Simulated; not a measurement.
# Bands by layer and vacuum level of the (100) face of CsCl-type CaIn (slab Ca4In3), part 2 of 3

How far below the vacuum do the levels of the (100) face of CsCl-type CaIn (slab Ca4In3) lie, and where along the normal do they sit? Spin–orbit coupling is left out of the bands unless a step names it.

DFT, LDA, plane-wave PAW, default files, scalar-relativistic.

So far, work function, upper face (eV): step 3 (relaxation) 2.87.

### Step 4. Bands by layer

The main run: bands along the zone's path, each state's share in the top and middle regions, the DOS and the planar potential.

File input.yaml:

```yaml
crystal:
  lattice:
    - [3.84336532, 0.0, 0.0]
    - [0.0, 3.84336532, 0.0]
    - [0.0, 0.0, 24.53009596]
  atoms:
    - { symbol: Ca, position: [1.0, 1.0, 0.721648647] }
    - { symbol: In, position: [0.5, 0.5, 0.6545221922] }
    - { symbol: Ca, position: [1.0, 1.0, 0.578339794] }
    - { symbol: In, position: [0.5, 0.5, 0.5] }
    - { symbol: Ca, position: [1.0, 1.0, 0.421660206] }
    - { symbol: In, position: [0.5, 0.5, 0.3454778078] }
    - { symbol: Ca, position: [1.0, 1.0, 0.278351353] }
kpoints:
  mp_grid: { grid: [10, 10, 1] }
scf:
  occupations: { method: fermi_dirac, width: 0.05 }
  n_extra_bands: 12
hamiltonian:
  xc: lda
  pseudopotentials: { kind: paw }
output:
  forces: true
  write_potential: true
  volumetric_format: []
  efg: { contact_densities: true }
  dos:
    projected: true
    de: 0.05
    e_range: [-30, 12]
    method: { smearing: { sigma: 0.15, scheme: gaussian } }
  eigenstates:
    kpoints:
      - [0.5, 0.5, 0.0]
      - [0.475, 0.475, 0.0]
      - [0.45, 0.45, 0.0]
      - [0.425, 0.425, 0.0]
      - [0.4, 0.4, 0.0]
      - [0.375, 0.375, 0.0]
      # [... 40 more points ...]
      - [0.5, 0.42857143, 0.0]
      - [0.5, 0.46428571, 0.0]
    e_range: [-8.0, 4.0]
    unfold:
      supercell_matrix: [[1, 0, 0], [0, 1, 0], [0, 0, 1]]
      layers:
        axis: 3
        edges: [0.115287, 0.383569, 0.394782, 0.605218, 0.616431, 0.884713]
```

Command:

```console
$ dft run input.yaml --threads 2 --pin off --max-ram 6144MiB --backend cpu --events-out ev --progress --plain --runs-dir out
```

Numbers of over 12 decimals in the logs are rounded to 6 here.

Log:

```text
[...]
Crystal: 7 atoms, lattice volume = 362.345 Å³
Basis set: ecut = 420 eV, 7121 PW (Γ)
Bands: 52, of which v1, the nominal top of the filled ones, is band 40 counted from 1 (39 counted from 0)
Symmetry: 16 space group operations
[...]
k-points: 21 of 100
[...]
SCF iter   1: F=—  HF=-23464.436474 eV  |F-HF|=—  |Δ(HF+E_count)|=         —  Δρ=4.85e-3  dr2=8.83e-2  ethr=1.77e-3  ⟨swp⟩=14.5  Hψ=5878  notcnv=0  defer=10
[...]
SCF iter   8: F=-23464.415288 eV  HF=-23464.415288 eV  |F-HF|=5.67e-9  |Δ(HF+E_count)|=   3.94e-9  Δρ=1.47e-6  dr2=1.11e-8  ethr=1.27e-10  ⟨swp⟩=19.0  Hψ=7643  notcnv=0
SCF 1 converged in 8 iterations: F = -23464.415288 eV  dr2 = 1.11e-8
[...]
SCF converged after 8 iterations
Free energy (F): -23464.415288 eV
[...]
Internal energy: -23464.383633 eV  (E = F + TS)
E sigma→0 (E₀):  -23464.399460 eV
Entropy (-TS):   -0.031655 eV (-4.522 meV/atom)
Fermi energy:    3.381725 eV
[...]
--- Forces (eV/Å), atoms counted from 1 ---
  atom   1  Ca    -0.00000000     0.00000000     0.07195040
  atom   2  In     0.00000000     0.00000000    -0.02910645
  atom   3  Ca     0.00000000     0.00000000    -0.32379537
  atom   4  In     0.00000000    -0.00000000     0.00000000
  atom   5  Ca    -0.00000000     0.00000000     0.32379537
  atom   6  In     0.00000000     0.00000000     0.02910645
  atom   7  Ca     0.00000000     0.00000000    -0.07195040
  max |Σ_I F_I| component: 2.78e-17 eV/Å
[...]
atom   1  Ca V_zz =    +2.802499   η = 0.0000   by run symmetry: allowed
            electrostatic potential = -2208.793236 V   contact ρ = 40972.472599 e/Å³
  atom   2  In V_zz =    -1.740168   η = 0.0000   by run symmetry: allowed
            electrostatic potential = -7931.210675 V   contact ρ = 1128514.771342 e/Å³
  atom   3  Ca V_zz =    +0.165970   η = 0.0000   by run symmetry: allowed
            electrostatic potential = -2209.461734 V   contact ρ = 40970.952307 e/Å³
  atom   4  In V_zz =    -0.790347   η = 0.0000   by run symmetry: allowed
            electrostatic potential = -7931.071870 V   contact ρ = 1128515.269869 e/Å³
  atom   5  Ca V_zz =    +0.165970   η = 0.0000   by run symmetry: allowed
            electrostatic potential = -2209.461734 V   contact ρ = 40970.952307 e/Å³
  atom   6  In V_zz =    -1.740168   η = 0.0000   by run symmetry: allowed
            electrostatic potential = -7931.210675 V   contact ρ = 1128514.771342 e/Å³
  atom   7  Ca V_zz =    +2.802499   η = 0.0000   by run symmetry: allowed
            electrostatic potential = -2208.793236 V   contact ρ = 40972.472599 e/Å³
--- Band table (eV; the first three rows and the last of 21) ---
  k-point 0: bands = [... 36 lower, 2.6359, 3.5621, 4.0665, 4.3523, 4.3893, 4.4373, 4.7293, 4.8938, ... 8 higher]
  k-point 1: bands = [... 36 lower, 2.6934, 3.6107, 3.9796, 3.9935, 4.1890, 4.3922, 4.4997, 4.8646, ... 8 higher]
  k-point 2: bands = [... 36 lower, 2.7261, 2.8970, 3.2772, 3.5655, 3.9092, 4.3204, 4.5643, 4.8907, ... 8 higher]
  k-point 20: bands = [... 36 lower, 1.7824, 1.7824, 1.9819, 1.9819, 2.2299, 3.6357, 4.0252, 4.5475, ... 8 higher]
```

The job ended after 38 s (2 threads of Arm Neoverse V1, shared host; peak memory 0.9 GiB).

This step gave:

| Item | Value |
| --- | --- |
| free energy | -23464.4153 eV |
| energy at zero smearing | -23464.3995 eV |
| smearing term TS | 0.03165 eV |
| Fermi energy | 3.382 eV |
| share of occupied states in no projected shell | 0.0175 of the occupied states in the window |
| DOS at the Fermi level | 3.853 states/eV/cell |
| work function, upper face | 2.852 eV |
| work function, lower face | 2.852 eV |

A(k,E), total over k along the path and E. Zero: Fermi level.

Values in eV⁻¹, 12 rows by 16 columns, each cell a mean:
```
6.2 5.7 5.9 5.7 3.9 3.5 4.3 4.6 5.6 6.1 5.5 5.2 5.3 5.2 5.6 6.2
1.7 2.5 1.8 2.4 3.5 6.1 7.8 6.5 4.5 5.0 5.7 5.5 5.5 5.6 3.4 1.7
2.0 1.4 2.2 2.6 5.3 4.4 2.5 3.4 2.9 1.4 1.9 2.6 2.6 1.4 1.2 2.0
0.4 0.8 3.1 5.2 2.4 1.2 1.2 1.2 2.5 1.7 1.3 1.3 1.3 2.4 1.9 0.4
7.0 6.9 4.7 1.7 1.0 0.3 0.3 0.3 1.0 2.6 1.7 1.1 1.3 1.9 4.0 6.9
0.7 0.4 0.2 0.9 1.1 1.1 1.1 1.1 1.1 1.9 1.6 1.2 1.5 2.0 2.0 0.8
0.8 0.1 0.1 0.1 0.4 1.1 1.1 1.1 0.7 0.1 1.3 2.0 1.7 0.7 0.2 0.8
1.3 1.2 0.2 0.1 0.1 0.1 0.1 0.1 0.1 0.1 0.1 0.2 0.2 0.5 1.2 1.3
1.3 2.0 1.6 0.6 0.1 0.1 0.1 0.1 0.1 0.2 0.9 1.3 1.7 2.1 2.0 1.3
0.1 0.3 1.6 1.7 1.1 0.7 0.3 0.5 1.0 1.6 2.1 2.0 1.6 0.8 0.2 0.1
0.0 0.0 0.1 1.1 1.8 1.4 1.5 1.4 1.5 1.6 0.3 0.1 0.1 0.0 0.0 0.0
0.0 0.0 0.0 0.1 0.5 1.2 1.6 1.4 0.8 0.1 0.0 0.0 0.0 0.0 0.0 0.0
```
Columns: k along the path (Å⁻¹) from 0 to 2.79; rows upwards: E (eV) from -7.7 to 2.44.

A(k,E), top over k along the path and E. Zero: Fermi level.

Values in eV⁻¹, 12 rows by 16 columns, each cell a mean:
```
2.59 2.25 2.12 1.89 1.18 0.85 1.05 1.11 1.39 1.77 1.82 1.81 1.64 1.52 2.08 2.60
0.68 0.96 0.67 0.81 1.13 1.81 2.32 1.98 1.56 1.77 1.91 1.77 1.95 2.12 1.31 0.69
0.60 0.45 0.74 0.81 1.61 1.57 0.96 1.24 0.94 0.50 0.64 0.89 0.87 0.43 0.34 0.60
0.11 0.22 0.92 1.62 0.82 0.43 0.40 0.42 0.79 0.50 0.45 0.47 0.46 0.80 0.54 0.11
1.87 1.93 1.36 0.52 0.37 0.10 0.09 0.09 0.36 0.82 0.40 0.24 0.27 0.40 1.05 1.85
0.23 0.12 0.06 0.21 0.29 0.40 0.41 0.41 0.35 0.52 0.52 0.31 0.44 0.66 0.66 0.27
0.22 0.04 0.02 0.02 0.10 0.26 0.27 0.27 0.17 0.04 0.37 0.65 0.50 0.18 0.05 0.22
0.45 0.31 0.06 0.02 0.02 0.02 0.03 0.02 0.02 0.02 0.03 0.06 0.05 0.13 0.33 0.45
0.31 0.59 0.46 0.14 0.02 0.02 0.01 0.01 0.02 0.05 0.23 0.33 0.48 0.65 0.59 0.31
0.02 0.06 0.44 0.56 0.29 0.19 0.09 0.14 0.26 0.47 0.65 0.61 0.45 0.19 0.04 0.02
0.01 0.01 0.03 0.26 0.57 0.49 0.46 0.48 0.53 0.44 0.07 0.02 0.02 0.01 0.01 0.01
0.00 0.01 0.01 0.02 0.10 0.29 0.42 0.34 0.18 0.02 0.01 0.01 0.01 0.01 0.01 0.00
```
Columns: k along the path (Å⁻¹) from 0 to 2.79; rows upwards: E (eV) from -7.7 to 2.44.

A(k,E), middle over k along the path and E. Zero: Fermi level.

Values in eV⁻¹, 12 rows by 16 columns, each cell a mean:
```
0.95 1.10 1.48 1.77 1.38 1.59 1.91 2.14 2.49 2.35 1.70 1.41 1.90 2.05 1.32 0.95
0.29 0.54 0.41 0.66 1.12 2.22 2.83 2.29 1.18 1.32 1.71 1.77 1.39 1.21 0.68 0.29
0.68 0.44 0.67 0.91 1.87 1.07 0.44 0.78 0.96 0.38 0.58 0.75 0.78 0.50 0.43 0.68
0.18 0.36 1.17 1.76 0.70 0.37 0.34 0.36 0.81 0.65 0.30 0.33 0.34 0.70 0.78 0.19
2.92 2.71 1.74 0.53 0.21 0.07 0.07 0.07 0.27 0.83 0.86 0.60 0.68 1.02 1.78 2.90
0.19 0.14 0.09 0.41 0.43 0.24 0.23 0.23 0.35 0.75 0.51 0.56 0.56 0.61 0.57 0.20
0.36 0.06 0.03 0.03 0.18 0.50 0.50 0.51 0.32 0.05 0.49 0.64 0.60 0.30 0.07 0.36
0.37 0.54 0.11 0.02 0.02 0.03 0.04 0.03 0.02 0.02 0.05 0.09 0.07 0.25 0.55 0.37
0.64 0.68 0.58 0.27 0.03 0.02 0.02 0.02 0.03 0.08 0.45 0.58 0.64 0.71 0.71 0.64
0.03 0.12 0.63 0.56 0.52 0.35 0.15 0.25 0.48 0.59 0.72 0.72 0.65 0.40 0.07 0.03
0.01 0.01 0.04 0.48 0.54 0.35 0.49 0.42 0.40 0.63 0.15 0.04 0.03 0.02 0.01 0.01
0.01 0.01 0.01 0.02 0.24 0.61 0.66 0.63 0.42 0.04 0.01 0.01 0.01 0.01 0.01 0.01
```
Columns: k along the path (Å⁻¹) from 0 to 2.79; rows upwards: E (eV) from -7.7 to 2.44.

Peaks of A(k,E) at the labelled points: for each region the eleven nearest the zero at most, each over 6 % of that point's highest, and the highest may be left out; weight and spread sum the levels within three half widths or 0.3 eV, so near peaks share levels. Peaks of the spectral function, the first 40 of 87 rows:

| point | weight on | E (eV) | A (1/eV) | weight near the peak | rms spread of levels (eV) |
| --- | --- | --- | --- | --- | --- |
| M | total | -4.2 | 4.156 | 1 | 0 |
| M | total | -3.36 | 4.093 | 1 | 0 |
| M | total | -1.6 | 17.15 | 6 | 0.095 |
| M | total | -1.4 | 10.54 | 7 | 0.16 |
| M | total | -1.16 | 5.291 | 3 | 0.117 |
| M | total | 0.26 | 4.268 | 1 | 0 |
| M | total | 0.64 | 4.347 | 1 | 0 |
| M | total | 1.16 | 4.289 | 1 | 0 |
| M | total | 2.06 | 17.06 | 6 | 0.096 |
| M | total | 2.26 | 10.17 | 6 | 0.096 |
| M | top | -4.64 | 0.818 | 0.191 | 0 |
| M | top | -4.2 | 1.587 | 0.39 | 0 |
| M | top | -3.36 | 1.103 | 0.268 | 0 |
| M | top | -1.6 | 6.698 | 1.685 | 0.016 |
| M | top | -1.16 | 1.128 | 0.238 | 0.051 |
| M | top | 0.26 | 1.356 | 0.319 | 0 |
| M | top | 0.64 | 1.181 | 0.264 | 0 |
| M | top | 1.16 | 1.853 | 0.439 | 0 |
| M | top | 2.06 | 8.212 | 2.553 | 0.084 |
| M | top | 2.24 | 3.409 | 2.553 | 0.084 |
| M | middle | -4.64 | 2.3 | 0.569 | 0 |
| M | middle | -4.2 | 0.719 | 0.156 | 0 |
| M | middle | -3.36 | 1.847 | 0.455 | 0 |
| M | middle | -1.4 | 8.25 | 2.882 | 0.128 |
| M | middle | -1.16 | 2.832 | 2.47 | 0.1 |
| M | middle | 0.26 | 1.226 | 0.281 | 0 |
| M | middle | 0.64 | 1.801 | 0.431 | 0 |
| M | middle | 2.26 | 3.326 | 0.854 | 0.033 |
| Γ | total | -3.16 | 4.024 | 1 | 0 |
| Γ | total | -2.16 | 4.039 | 1 | 0 |
| Γ | total | -0.74 | 4.083 | 1 | 0 |
| Γ | total | 0.18 | 4.326 | 1 | 0 |
| Γ | total | 0.68 | 5.004 | 2 | 0.143 |
| Γ | total | 1 | 11.05 | 3 | 0.035 |
| Γ | total | 1.52 | 14.13 | 6 | 0.111 |
| Γ | total | 1.66 | 11.57 | 5 | 0.074 |
| Γ | total | 2.32 | 8.604 | 3 | 0.121 |
| Γ | top | -3.16 | 0.973 | 0.241 | 0 |
| Γ | top | -2.16 | 1.496 | 0.372 | 0 |
| Γ | top | -0.74 | 1.405 | 0.344 | 0 |

The DOS has structure finer than the step of the table below, so its rows give means over 1 eV, whole bins alone (the curve runs from -24.9 to 2.23 eV). Peaks (eV: height): total -22.9: 35.2, -22.2: 41.1, -14.3: 88.7, 1.7: 16.8; In 5p -1.4: 5.14, -0.6: 4.82, 0.2: 2.77, 1.7: 3.60; In 5s -5.4: 2.48, -1.4: 0.464, -0.6: 0.520, 0.3: 0.443; Ca 4s -6.5: 0.532, -1.4: 0.660, -0.6: 0.606, 0.9: 2.16; Ca 3d* 1.7: 12.0.

* holds the states left over by the projection beside any projected weight of its own. The DOS by E, zero at the Fermi level; means over each step; 7 of 8 lines; values in states/eV/cell:

| E (eV) | total | In 5p | In 5s | Ca 4s | Ca 3d* | Ca 4p | In 4d |
| --- | --- | --- | --- | --- | --- | --- | --- |
| -24 | 0 | 0 | 0 | 0 | 0 | 0 | 0 |
| -23 | 12.0 | 0.0733 | 0.0132 | 0.0109 | 0 | 0 | 0.00436 |
| -22 | 12.0 | 0.101 | 0.0136 | 0.0107 | 0 | 0 | 0.00524 |
| -21 | 0 | 0 | 0 | 0 | 0 | 0 | 0 |
| -20 | 0 | 0 | 0 | 0 | 0 | 0 | 0 |
| -19 | 0 | 0 | 0 | 0 | 0 | 0 | 0 |
| -18 | 0 | 0 | 0 | 0 | 0 | 0 | 0 |
| -17 | 0 | 0 | 0 | 0 | 0 | 0 | 0 |
| -16 | 0 | 0 | 0 | 0 | 0 | 0 | 0 |
| -15 | 0.773 | 3.0e-4 | 7.3e-5 | 7.7e-4 | 0 | 2.8e-4 | 0.771 |
| -14 | 29.2 | 0.0137 | 0.00377 | 0.0179 | 0 | 0.0102 | 29.2 |
| -13 | 0 | 0 | 0 | 0 | 0 | 0 | 0 |
| -12 | 0 | 0 | 0 | 0 | 0 | 0 | 0 |
| -11 | 0 | 0 | 0 | 0 | 0 | 0 | 0 |
| -10 | 0 | 0 | 0 | 0 | 0 | 0 | 0 |
| -9 | 0 | 0 | 0 | 0 | 0 | 0 | 0 |
| -8 | 0.00791 | 2.0e-4 | 0.00374 | 0.00395 | 0 | 2.5e-5 | 0 |
| -7 | 0.826 | 0.0678 | 0.432 | 0.317 | 0.00221 | 0.00669 | 2.8e-4 |
| -6 | 2.23 | 0.285 | 1.52 | 0.373 | 0.0220 | 0.0284 | 0.00243 |
| -5 | 2.41 | 0.345 | 1.89 | 0.0876 | 0.0613 | 0.0242 | 0.00287 |
| -4 | 0.509 | 0.0950 | 0.390 | 0.00322 | 0.0177 | 0.00242 | 2.2e-4 |
| -3 | 1.03 | 0.714 | 0.0552 | 0.223 | 0.0303 | 0.00712 | 0.00121 |
| -2 | 3.40 | 2.45 | 0.207 | 0.504 | 0.187 | 0.0422 | 0.00547 |
| -1 | 4.95 | 3.59 | 0.326 | 0.403 | 0.574 | 0.0492 | 0.00617 |
| 0 | 4.11 | 2.24 | 0.261 | 0.529 | 1.04 | 0.0230 | 0.00511 |
| 1 | 7.26 | 1.73 | 0.182 | 1.46 | 3.87 | 0.0131 | 0.00649 |

Simulated valence spectra by photon energy, shown to 13 eV, since a deeper line would dwarf them at some energies; the 100 % can be that line's tail at the edge; this run's widths, added to any smearing of the DOS itself: Gaussian 0.1 eV, Lorentzian 0.05 eV plus 0.05 an eV of depth. Table of intensity by binding energy, zero at the Fermi level; values in % of the maximum within 13 eV:

| binding energy (eV) | 21.2 eV | 40.8 eV | 60 eV | 1486.7 eV | 9251.7 eV |
| --- | --- | --- | --- | --- | --- |
| -1.0 | 0.661 | 1.17 | 0.879 | 1.11 | 1.02 |
| -0.5 | 1.43 | 1.65 | 1.08 | 1.35 | 1.52 |
| 0.0 | 36.8 | 23.9 | 9.24 | 7.12 | 15.4 |
| 0.5 | 86.5 | 48.0 | 17.8 | 21.0 | 53.4 |
| 1.0 | 50.5 | 23.7 | 8.87 | 15.4 | 36.6 |
| 1.5 | 69.4 | 29.6 | 11.0 | 24.2 | 60.4 |
| 2.0 | 33.6 | 13.6 | 5.46 | 14.3 | 33.6 |
| 2.5 | 19.4 | 7.97 | 3.54 | 9.51 | 21.4 |
| 3.0 | 9.48 | 4.62 | 2.46 | 5.91 | 12.3 |
| 3.5 | 2.84 | 2.96 | 2.06 | 4.43 | 11.8 |
| 4.0 | 2.60 | 3.50 | 2.46 | 6.29 | 21.1 |
| 4.5 | 4.82 | 5.68 | 3.66 | 12.3 | 48.9 |
| 5.0 | 7.47 | 8.40 | 5.21 | 21.0 | 89.5 |
| 5.5 | 7.18 | 8.53 | 5.53 | 23.3 | 98.2 |
| 6.0 | 5.08 | 7.02 | 4.89 | 18.2 | 71.5 |
| 6.5 | 3.24 | 5.74 | 4.35 | 12.6 | 43.4 |
| 7.0 | 1.79 | 5.01 | 4.13 | 9.02 | 25.1 |
| 7.5 | 0.681 | 4.58 | 4.13 | 6.13 | 10.2 |
| 8.0 | 0.283 | 4.87 | 4.57 | 5.50 | 4.84 |
| 8.5 | 0.180 | 5.60 | 5.33 | 6.03 | 3.82 |
| 9.0 | 0.132 | 6.62 | 6.36 | 6.98 | 3.64 |
| 9.5 | 0.103 | 8.00 | 7.74 | 8.33 | 3.85 |
| 10.0 | 0.0840 | 9.91 | 9.65 | 10.2 | 4.37 |
| 10.5 | 0.0702 | 12.6 | 12.4 | 13.0 | 5.25 |
| 11.0 | 0.0598 | 16.7 | 16.4 | 17.1 | 6.67 |
| 11.5 | - | 23.2 | 22.9 | 23.6 | 9.00 |
| 12.0 | - | 34.4 | 34.2 | 34.8 | 13.1 |
| 12.5 | - | 56.4 | 56.2 | 56.7 | 21.1 |

Maxima picked by a test of local sharpness, so broad peaks and shoulders can be missing; peaks within 0.45 eV of a curve's cut are left out. Valence peaks, by row:

| photon energy (eV) | binding energy (eV) | height (% of the maximum within 13 eV) | main shell | its share (%) |
| --- | --- | --- | --- | --- |
| 21.2 | 1.35 | 77.37 | In 5p | 60.22 |
| 21.2 | 0.6 | 100 | Ca 3d* | 55.43 |
| 21.2 | 0.1 | 56.48 | Ca 3d* | 67.14 |
| 40.8 | 22.75 | 134.6 | Ca 3p | 98.02 |
| 40.8 | 14.2 | 1070 | In 4d | 99.92 |
| 40.8 | 5.35 | 8.741 | In 5s | 32.1 |
| 40.8 | 1.35 | 33.66 | Ca 3d* | 70.81 |
| 40.8 | 0.6 | 54.8 | Ca 3d* | 82.69 |
| 40.8 | 0.1 | 35.79 | Ca 3d* | 86.61 |
| 60 | 22.75 | 26.62 | Ca 3p | 90.32 |
| 60 | 14.2 | 1075 | In 4d | 99.98 |
| 60 | 1.35 | 12.39 | Ca 3d* | 71.08 |
| 60 | 0.6 | 20.23 | Ca 3d* | 82.73 |
| 60 | 0.1 | 13.56 | Ca 3d* | 84.41 |
| 1487 | 22.5 | 180 | Ca 3p | 98.24 |
| 1487 | 14.25 | 1080 | In 4d | 99.88 |
| 1487 | 5.4 | 23.55 | In 5s | 79.29 |
| 1487 | 1.4 | 25.9 | In 5p | 70.98 |
| 1487 | 0.6 | 24.72 | In 5p | 68.45 |
| 9252 | 22.45 | 64.12 | Ca 3p | 96.35 |
| 9252 | 14.25 | 397.9 | In 4d | 99.77 |
| 9252 | 5.4 | 100 | In 5s | 94.11 |
| 9252 | 1.4 | 64.62 | In 5p | 62.76 |
| 9252 | 0.6 | 63.12 | In 5p | 59.12 |

The planar mean, electrostatic potential oscillates, so the rows of the table below give means over windows of 1.91 Å about each position, cut where the curve ends. Its maxima inside the range that stand out by 2 % of the span (Å: eV): 7.6: -3.85, 9.4: -1.99, 11.3: -1.70, 13.2: -1.70, 15.1: -1.99, 16.9: -3.85. Its minima: 6.8: -8.08, 8.4: -6.76, 10.4: -7.76, 12.3: -6.51, 14.2: -7.76, 16.1: -6.76, 17.7: -8.08.

From the Fermi level. Table of planar mean, electrostatic potential by z; means over each step:

z (Å), planar mean, electrostatic potential (eV) and a bar from the least value:
```
     0.95       2.85 ##############################
     2.86       2.82 ##############################
     4.77       2.02 ###########################
     6.68      -4.86 #
     8.59      -4.87 #
    10.50      -4.72 ##
    12.41      -4.44 ###
    14.32      -4.76 ##
    16.23      -5.20 
    18.14      -4.07 ####
    20.05       2.34 ############################
    21.96       2.84 ##############################
    23.87       2.85 ##############################
```

Table of broadened DOS, unweighted empty DOS by E, zero at the Fermi level; read off at these points:

| E (eV) | broadened DOS, unweighted empty DOS (states/eV/cell) |
| --- | --- |
| -0.93 | 4.7e-5 |
| -0.82 | 3.3e-4 |
| -0.72 | 0.00187 |
| -0.53 | 0.0346 |
| -0.42 | 0.112 |
| -0.33 | 0.304 |
| -0.23 | 0.690 |
| -0.12 | 1.32 |
| -0.03 | 2.17 |
| 0.07 | 3.08 |
| 0.17 | 3.87 |
| 0.28 | 4.42 |
| 0.38 | 4.72 |
| 0.47 | 4.93 |
| 0.57 | 5.21 |
| 0.78 | 6.17 |
| 0.88 | 6.70 |
| 0.97 | 7.17 |
| 1.07 | 7.62 |
| 1.18 | 8.23 |
| 1.38 | 10.4 |
| 1.48 | 11.8 |
| 1.57 | 13.1 |

The spectra weight each projected shell by its atomic cross section (Dirac–Hartree–Slater) and angular factor, for linear light with the analyser at 30° from the polarisation. Broadening, on top of any smearing of the DOS itself: a Gaussian of 0.1 eV and a Lorentzian of 0.05 eV plus 0.05 times the binding energy (full widths), Fermi edge at 300 K. Each atom is damped by exp[−depth/(λ cos θ)], θ = 45° from the normal, λ from the universal curve. Curves are cut 10 eV under the photon energy, above any shell that the free atom's threshold puts out of reach, or at the lower edge of the window: 11.2 eV at 21.2 eV, 24.9 eV at 40.8 eV, 24.9 eV at 60 eV, 24.9 eV at 1486.7 eV and 24.9 eV at 9251.7 eV. A star in tables and legends marks shells that hold the states left over by the projection (1.8 % of the filled ones), a stand-in for orbitals that the files don't project on. Dipole terms alone, which is rough above 3 keV; no background, satellites or final-state effects.

Share of each shell in the spectrum's area (%), by photon energy:

| shell | 21.2 eV | 40.8 eV | 60 eV | 1486.7 eV | 9251.7 eV |
| --- | --- | --- | --- | --- | --- |
| Ca 4s | 3.3 | 0.3 | 0.2 | 0.4 | 1.6 |
| Ca 3p | 0.0 | 16.4 | 3.6 | 21.6 | 14.5 |
| In 5s | 0.2 | 0.4 | 0.3 | 2.4 | 23.6 |
| In 5p | 53.6 | 0.7 | 0.1 | 1.9 | 8.1 |
| In 4d | 0.0 | 78.8 | 94.3 | 73.7 | 52.2 |
| Ca 3d* | 42.8 | 3.4 | 1.5 | 0.0 | 0.0 |

Regions along c: top from 15.1 to 21.7 Å, middle from 9.7 to 14.8 Å.

States with weight above 0.08 nearest the zero at M of the zone, within the window kept, -7.4 to 2.5 eV (levels that the program groups as degenerate share a row):

| E (eV) | weight, total | weight, top | weight, middle |
| --- | --- | --- | --- |
| -1.60 | 2.00 | 0.83 | 0.21 |
| -1.60 | 2.00 | 0.84 | 0.20 |
| -1.40 | 2.00 | 0.01 | 1.97 |
| -1.15 | 1.00 | 0.23 | 0.50 |
| 0.25 | 1.00 | 0.32 | 0.28 |
| 0.64 | 1.00 | 0.26 | 0.43 |
| 1.17 | 1.00 | 0.44 | 0.09 |
| 2.06 | 2.00 | 0.99 | 0.01 |
| 2.06 | 2.00 | 0.99 | 0.01 |
| 2.26 | 1.00 | 0.31 | 0.36 |

States with weight above 0.08 nearest the zero at Γ of the zone, within the window kept, -7.4 to 2.5 eV (levels that the program groups as degenerate share a row):

| E (eV) | weight, total | weight, top | weight, middle |
| --- | --- | --- | --- |
| -0.75 | 1.00 | 0.34 | 0.30 |
| 0.18 | 1.00 | 0.39 | 0.17 |
| 0.69 | 1.00 | 0.43 | 0.10 |
| 0.97 | 1.00 | 0.37 | 0.23 |
| 1.01 | 1.00 | 0.45 | 0.10 |
| 1.06 | 1.00 | 0.27 | 0.41 |
| 1.35 | 1.00 | 0.16 | 0.65 |
| 1.51 | 2.00 | 0.58 | 0.73 |
| 1.55 | 1.00 | 0.09 | 0.76 |
| 1.67 | 2.00 | 0.81 | 0.27 |

States with weight above 0.08 nearest the zero at X of the zone, within the window kept, -7.4 to 2.5 eV (levels that the program groups as degenerate share a row):

| E (eV) | weight, total | weight, top | weight, middle |
| --- | --- | --- | --- |
| -1.05 | 1.00 | 0.20 | 0.56 |
| -0.27 | 1.00 | 0.38 | 0.18 |
| 0.41 | 1.00 | 0.31 | 0.34 |
| 0.47 | 1.00 | 0.35 | 0.28 |
| 0.87 | 1.00 | 0.42 | 0.13 |
| 1.20 | 1.00 | 0.42 | 0.12 |
| 1.51 | 1.00 | 0.20 | 0.56 |
| 1.52 | 1.00 | 0.29 | 0.41 |
| 1.56 | 1.00 | 0.25 | 0.47 |
| 1.67 | 1.00 | 0.28 | 0.36 |

The largest force component on a free atom is 0.072 eV/Å, so the geometry isn't quite at rest for these settings. At the Fermi level the DOS is 3.85 states/eV a cell.

[end of part 2 of 3]

[Logs are printed without paths, hosts, clocks, repeated set-up lines and the standing remarks that a program may print on its own settings, such as how far it seeks lower states.]

[Hosts, paths, dates, database ids (printed as entryN), source tags and the programs' standing remarks are cut or masked in the printed files.]

[Maps of the electrostatic potential energy from the program leave out the sawtooth potential of an applied field or a dipole correction, so their vacuum need not be flat; work functions include it.]
